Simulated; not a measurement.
# Changed inputs in constrained RPA: CsNdS2 (R-3m)

Aim: hold the target of a cRPA run on CsNdS2 (R-3m) and move one thing at a time.

Program: an electronic-structure code. Level of theory: constrained RPA on LDA, plane waves, PAW. Results are calculated unless marked as measured.

Report form: the programs' logs are mostly left out.

### 1. The starting structure

It takes space group R-3m (No. 166, trigonal). Conventional cell: a = 4.232 Å, b = 4.232 Å, c = 24.343 Å, α = 90.00°, β = 90.00°, γ = 120.00°. Cs has 6 S at 3.52 Å nearest. Nearest to Nd lie 6 S at 2.88 Å. Nearest to S lie 3 Nd at 2.88 Å and 3 Cs at 3.52 Å. Farther neighbours and most contacts between anions are not listed.

The cell and positions are those that the Materials Project relaxed with its own functionals (PBE, PBE+U or r2SCAN), kept fixed. Spin-orbit coupling is left out unless a step names it. The default PAW set here is soft_2. Its files were made with PBE.

### 2. Base: Nd f, bands v2 to c5, 4×4×4 mesh, medium accuracy

Constrained RPA screens the interaction with every transition except those inside the target bands, which a later many-body model would treat itself.

The input, input.yaml:

```yaml
crystal:
  lattice:
    - [-6.679785, -3.68724486, 3.68724486]
    - [-3.68724486, -6.679785, 3.68724486]
    - [-3.68724486, -3.68724486, 6.679785]
  atoms:
    - { symbol: Cs, position: [0.0, 0.0, 0.0] }
    - { symbol: Nd, position: [0.5, 0.5, 0.5] }
    - { symbol: S, position: [0.77102832, 0.77102832, 0.77102832] }
    - { symbol: S, position: [0.22897168, 0.22897168, 0.22897168] }
kpoints:
  mp_grid: { grid: [8, 8, 8] }
hamiltonian:
  xc: lda
scf:
  occupations: { method: gaussian, width: 0.08 }
  n_extra_bands: 21
  max_iter: 150
output:
  crpa:
    kmesh: [4, 4, 4]
    target_bands: [v2, c5]
    projections: [{ species: Nd, l: f, shell: 4 }]
  local_orbitals:
    kmesh: [8, 8, 8]
    orbitals: [{ species: Nd, l: f, shell: 4 }]
    window: { bands: [v2, c5] }
    seedname: lo
```

Launch:

```console
> dft run input.yaml --threads 4 --pin off --max-ram 9216MiB --backend cpu --events-out ev --progress --plain --runs-dir out
```

The job ended after 15 min (4 threads of Arm Neoverse V1, shared host; peak memory 1.6 GiB; 57 min of CPU time).

This step gave:

* U: 4.301 eV
* U prime (inter-orbital): 3.243 eV
* J: 0.5108 eV
* bare V: 24.67 eV
* bare J: 0.6617 eV
* stated bound on U: 0.007208 eV
* U over bare V: 0.1743
* electrons in the window: 3.000
* head of the constrained inverse dielectric matrix: 0.1966
* least eigenvalue of the projection's overlap: 0.7763
* target functions: 7
* bands in the sums: 46
* r.m.s. miss of the model bands: 0.001425 eV
* width of the target bands: 0.4951 eV
* weight of the projected orbitals in the window: 0.9431

On the Nd f shell, screening brings the on-site interaction from 24.7 eV down to U = 4.30 eV.

### 3. Changed: 2×2×2 mesh

input.yaml: that of step 2 with these lines changed.

```diff
@@ -20,9 +20,4 @@
   crpa:
-    kmesh: [4, 4, 4]
+    kmesh: [2, 2, 2]
     target_bands: [v2, c5]
     projections: [{ species: Nd, l: f, shell: 4 }]
-  local_orbitals:
-    kmesh: [8, 8, 8]
-    orbitals: [{ species: Nd, l: f, shell: 4 }]
-    window: { bands: [v2, c5] }
-    seedname: lo
```

Run time: 60 s. Hardware: 4 threads; peak memory 1.4 GiB; 3.8 min of CPU time.

Numbers from this step:

```
U                                                 : 4.360 eV
U prime (inter-orbital)                           : 3.303 eV
J                                                 : 0.5087 eV
bare V                                            : 24.79 eV
bare J                                            : 0.6640 eV
stated bound on U                                 : 0.006329 eV
U over bare V                                     : 0.1759
electrons in the window                           : 3.000
head of the constrained inverse dielectric matrix : 0.1837
least eigenvalue of the projection's overlap      : 0.7763
target functions                                  : 7
bands in the sums                                 : 46
width of the target bands                         : 0.4951 eV
weight of the projected orbitals in the window    : 0.9431
```

On the Nd f shell, screening brings the on-site interaction from 24.8 eV down to U = 4.36 eV.

### 4. Changed: a window that cuts the target bands

input.yaml: that of step 3 with these lines changed.

```diff
@@ -20,4 +20,4 @@
   crpa:
-    kmesh: [2, 2, 2]
-    target_bands: [v2, c5]
+    kmesh: [4, 4, 4]
+    target_bands: [v1, c6]
     projections: [{ species: Nd, l: f, shell: 4 }]
```

Run time: 8.7 s. Hardware: 4 threads; peak memory 0.77 GiB.

The self-consistent loop converged; the step after it was not made. The program's words: cRPA refused: cRPA: at k-index 0 (counted from 0) a combination of the orbitals of output.crpa.projections has almost no weight in output.crpa.target_bands (least eigenvalue of their Gram matrix 6.78e-17, under 1e-3); select orbitals that those bands are made of

The fault put into this input: a window that cuts the target bands.

### 5. Side by side

Times are wall times on 4 threads of Arm Neoverse V1, shared host, good to a factor of about two.

```
          run  bare V (eV)  U (eV)  J (eV)  bound on U (eV)  width (eV)    time
target window        24.67   4.301   0.511           0.0072        0.50  15 min
   2×2×2 mesh        24.79   4.360   0.509           0.0063        0.50    60 s
```

### 6. What came out

* target window: U 4.30 eV, J 0.51 eV
* 2×2×2 mesh: U 4.36 eV, J 0.51 eV

What this shows: 2×2×2 mesh moves U by +0.06 eV at 0.066 times the time. The printed bound covers the solver alone, not the mesh, and no denser mesh than the base was run. The parent state is non-magnetic and the interaction static (zero frequency); U depends on the window and the orbitals, so it belongs to this model alone.

[Paths, hosts, dates, memory and timing lines, banners, echoed tables and standing remarks are left out of the program output.]

[Logs are printed without paths, hosts, clocks, repeated set-up lines and the standing remarks that a program may print on its own settings, such as how far it seeks lower states.]

[Runs of the session that timed out or met a known fault of the program may be left out.]

[Hosts, paths, dates, database ids (printed as entryN), source tags and the programs' standing remarks are cut or masked in the printed files.]
